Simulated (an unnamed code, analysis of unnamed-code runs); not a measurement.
# Mg_In under the (100) surface of InS: energy against depth, part 2 of 2

Question: does neutral Mg_In prefer the (100) surface of InS or the inside, and by how much? The same defect is put at one site in each of several layers from the top towards the middle of one slab. Model: a cell of 48 host atoms with 1 In taken out and 1 Mg put in.

unnamed code; plane-wave PAW DFT, PBEsol; a slab with vacuum, neutral defects.

So far. Step 2 (The clean slab): On a dense mesh the slab's energy differs by 59 meV an atom, so the supercells take one more k-point along each vector. Step 3 (Does the supercell reconstruct?): Atoms end at most 0.18 Å from the small cell's positions, with the small cell's period kept: the change of k-points moves them, and the defects are built on these positions.

### 4. The defect, layer by layer (continued)

Level of this step: plane-wave PAW DFT, PBEsol, periodic cell with vacuum; relaxation of a neutral defect in a slab; PAW set soft_1 (unnamed code).

All relaxations:

| layer | depth (Å) | moment (μB) | outcome | structures computed | largest displacement from the input (Å) | time |
| --- | --- | --- | --- | --- | --- | --- |
| 1 | 0.72 | 1 | converged | 7 | 0.40 | 14 s |
| 2 | 1.93 | 1 | converged | 21 | 1.35 | 31 s |
| 3 | 4.23 | 1 | converged | 6 | 0.36 | 9.2 s |

The relaxation ends 11 meV an atom lower than the displaced start, with a largest force component of 0.019 eV/Å.

### 5. Energies and states

Single points on the relaxed structures give the energies, all at one sampling, and show where the defect's states lie.

The input, layer2_M1.point.pbesol/input.yaml:

```yaml
crystal:
  lattice:
    - [9.413942, 0.0, 0.0]
    - [0.0, 10.651148, 0.0]
    - [0.0, 0.0, 23.0]
  atoms:
    - { symbol: In, position: [0.26875516, 0.36674629, 0.31126219] }
    - { symbol: In, position: [0.25321155, 0.62650021, 0.30961838] }
[... 21 atom lines left out ...]
    - { symbol: S, position: [-0.03346538, 0.65966762, 0.70078235] }
[... 8 atom lines left out ...]
    - { symbol: In, position: [0.71516037, 0.38712551, 0.6770725] }
    - { symbol: Mg, position: [0.73233341, 0.66247778, 0.6366674] }
[... 9 atom lines left out ...]
    - { symbol: S, position: [0.53859086, 0.65328686, 0.55295822] }
[... 1 atom line left out ...]
    - { symbol: S, position: [0.76404587, 0.88233405, 0.61361268] }
[... 1 atom line left out ...]
    - { symbol: S, position: [0.56319957, 0.65562053, 0.71780585] }
basis:
  ecutwfc: 420
  xc_grid: 2
hamiltonian:
  xc: pbesol
  pseudopotentials: { kind: paw, paw: { folder: soft_1 }, xc_functional: pbe }
kpoints:
  mp_grid: { grid: [2, 2, 1] }
magnetization:
  spin_polarized: true
  initial_magnetization: 1
  spin_locking: { lock_magnetization: hard }
scf:
  occupations: { method: fermi_dirac, width: 0.01 }
  max_iter: 80
output:
  forces: true
  eigenvalues: true
  eigenstates: { localisation: true }
  populations: true
  write_density: true
  write_potential: true
  volumetric_format: npy
checkpoint:
  write: "../layer2_M1.point.pbesol.run"
  compress: false
  write_wavefunctions: false
  write_every: 100000
```

On the command line:

```sh
$ dft run input.yaml --threads 32 --pin off --max-ram 84787MiB --backend cuda --events-out ev --progress --plain --runs-dir out --max-vram 78GiB
```

Output:

```text
[...]
Crystal: 48 atoms, lattice volume = 2306.194 Å³
Basis set: ecut = 420 eV, 45061 PW (Γ), exchange–correlation on 128×144×320 points (8 copies of the dense FFT grid, shifted against one another)
Bands: 275, of which v1, the nominal top of the filled ones, is band 227 counted from 1 (226 counted from 0)
[...]
spin=Collinear: Resta preconditioning applied to the charge; magnetization (m = ρ↑ − ρ↓) channel mixes plain (no charge-response kernel on spin).
SCF iter   2: F=—  HF=-150256.071177 eV  |F-HF|=—  |Δ(HF+E_count)|=    8.90e0  Δρ=8.25e-3 (↑8.20e-3 ↓8.25e-3)  dr2=1.02e1  dr2_m=2.31e-2  M=1.000 μB ∫|m|=1.024 μB  β_m=0.45  ethr=3.10e-3  ⟨swp⟩=3.0  H [...]
[...]
SCF iter   4: F=—  HF=-150253.617994 eV  |F-HF|=—  |Δ(HF+E_count)|=   1.47e-3  Δρ=1.28e-3 (↑1.24e-3 ↓1.28e-3)  dr2=3.16e-1  dr2_m=7.69e-4  M=1.000 μB ∫|m|=1.046 μB  β_m=0.58  ethr=1.84e-4  ⟨swp⟩=4.0   [...]
SCF iter   5: F=—  HF=-150253.595567 eV  |F-HF|=—  |Δ(HF+E_count)|=   2.24e-2  Δρ=3.02e-4 (↑2.93e-4 ↓3.02e-4)  dr2=2.12e-2  dr2_m=7.16e-5  M=1.000 μB ∫|m|=1.053 μB  β_m=0.59  ethr=6.98e-5  ⟨swp⟩=4.1   [...]
[...]
SCF 1 converged in 12 iterations: F = -150253.598186 eV  dr2 = 4.81e-8
[...]
SCF converged after 12 iterations
[...]
--- Löwdin populations: 48 sites ---
[...]
spilling = 0.003862 (of n_electrons = 453.000000)
[...]
```

Elapsed: 4.7 s, on 1 × NVIDIA GB200 with 32 threads of Arm Neoverse V2, shared host; peak memory 3.4 GiB; 60 s of CPU time.

States next to the filling edge at the first k-point, on the run's own zero (eigenstates.tsv). The participation number counts the atoms that a state is spread over, of 48; bands count from 0.

| spin | band | energy (eV) | occupation | participation | largest share on | share |
| --- | --- | --- | --- | --- | --- | --- |
| down | 220 | 0.170 | 1.00 | 6.7 | S13 | 0.27 |
| down | 221 | 0.206 | 1.00 | 11.6 | S38 | 0.21 |
| down | 222 | 0.210 | 1.00 | 10.4 | S38 | 0.20 |
| down | 223 | 0.262 | 1.00 | 19.3 | S13 | 0.14 |
| down | 224 | 0.283 | 1.00 | 13.0 | S37 | 0.21 |
| down | 225 | 0.374 | 1.00 | 23.4 | S48 | 0.10 |
| down | 226 | 1.411 | 0.00 | 9.2 | In33 | 0.26 |
| down | 227 | 1.974 | 0.00 | 27.5 | In35 | 0.07 |
| down | 228 | 2.068 | 0.00 | 31.7 | In36 | 0.06 |
| down | 229 | 2.487 | 0.00 | 26.1 | In26 | 0.09 |
| down | 230 | 2.531 | 0.00 | 27.8 | In12 | 0.07 |
| up | 221 | 0.189 | 1.00 | 15.0 | S43 | 0.14 |
| up | 222 | 0.204 | 1.00 | 6.0 | S38 | 0.36 |
| up | 223 | 0.256 | 1.00 | 17.5 | S13 | 0.17 |
| up | 224 | 0.279 | 1.00 | 12.1 | S37 | 0.22 |
| up | 225 | 0.363 | 1.00 | 23.4 | S14 | 0.09 |
| up | 226 | 0.998 | 1.00 | 8.7 | In33 | 0.26 |
| up | 227 | 1.928 | 0.00 | 24.9 | In35 | 0.09 |
| up | 228 | 2.052 | 0.00 | 31.4 | In36 | 0.06 |
| up | 229 | 2.467 | 0.00 | 24.9 | In26 | 0.10 |
| up | 230 | 2.515 | 0.00 | 29.0 | In25 | 0.07 |
| up | 231 | 2.748 | 0.00 | 29.2 | In8 | 0.08 |

Under PBEsol, periodic cell with vacuum at the first k-point of a 2×2×1 Γ-centred mesh, the highest filled state is spin up, spread over 9 of 48 atoms, and the lowest empty one, 0.41 eV above it, is spin down, spread over 9 of 48 atoms.

The largest moments in the atoms' spheres: In33 0.11, S47 0.08, S45 0.06, S23 0.05, S48 0.03, S24 0.02 μB.

Against the clean slab and In (body-centred tetragonal) and Mg (hcp):

| layer | depth (Å) | total moment (μB) | formation energy (eV) | against the deepest layer (eV) |
| --- | --- | --- | --- | --- |
| 1 | 0.72 | 1 | 0.04 | 0.15 |
| 2 | 1.93 | 1 | -0.21 | -0.10 |
| 3 | 4.23 | 1 | -0.11 | 0.00 |

### 6. Results

| Item | Value |
| --- | --- |
| highest less deepest of the layers obtained (PBEsol) | 0.15 eV |
| layer of the lowest energy (PBEsol), structures unlike | 2 |

**Reading.** Under PBEsol Mg_In is 0.15 eV higher in layer 1 than in layer 3, 4.2 Å down. But host atoms moved by over 1.2 Å in layer 2 at 1 μB (1.4 Å): the surface or the defect's shell rebuilt itself there, so the layers are not compared like for like and these differences are no segregation energies. The clean slab's gap at this sampling is 1.47 eV. Limits: neutral states alone; one site a layer, which need not be the same crystallographic site in every layer, at most four layers; one defect on one side of the slab, 9.4 Å from its images and with no dipole correction; the deepest layer of so thin a slab is not yet bulk, and the thickness was not varied; the in-plane lattice is the database's, not relaxed here; no adsorbates, no temperature.

[Logs are printed without paths, hosts, clocks, repeated set-up lines and the standing remarks that a program may print on its own settings, such as how far it seeks lower states.]

[Hosts, paths, dates, database ids (printed as entryN), source tags and the programs' standing remarks are cut or masked in the printed files.]

[Maps of the electrostatic potential energy from the unnamed code leave out the sawtooth potential of an applied field or a dipole correction, so their vacuum need not be flat.]
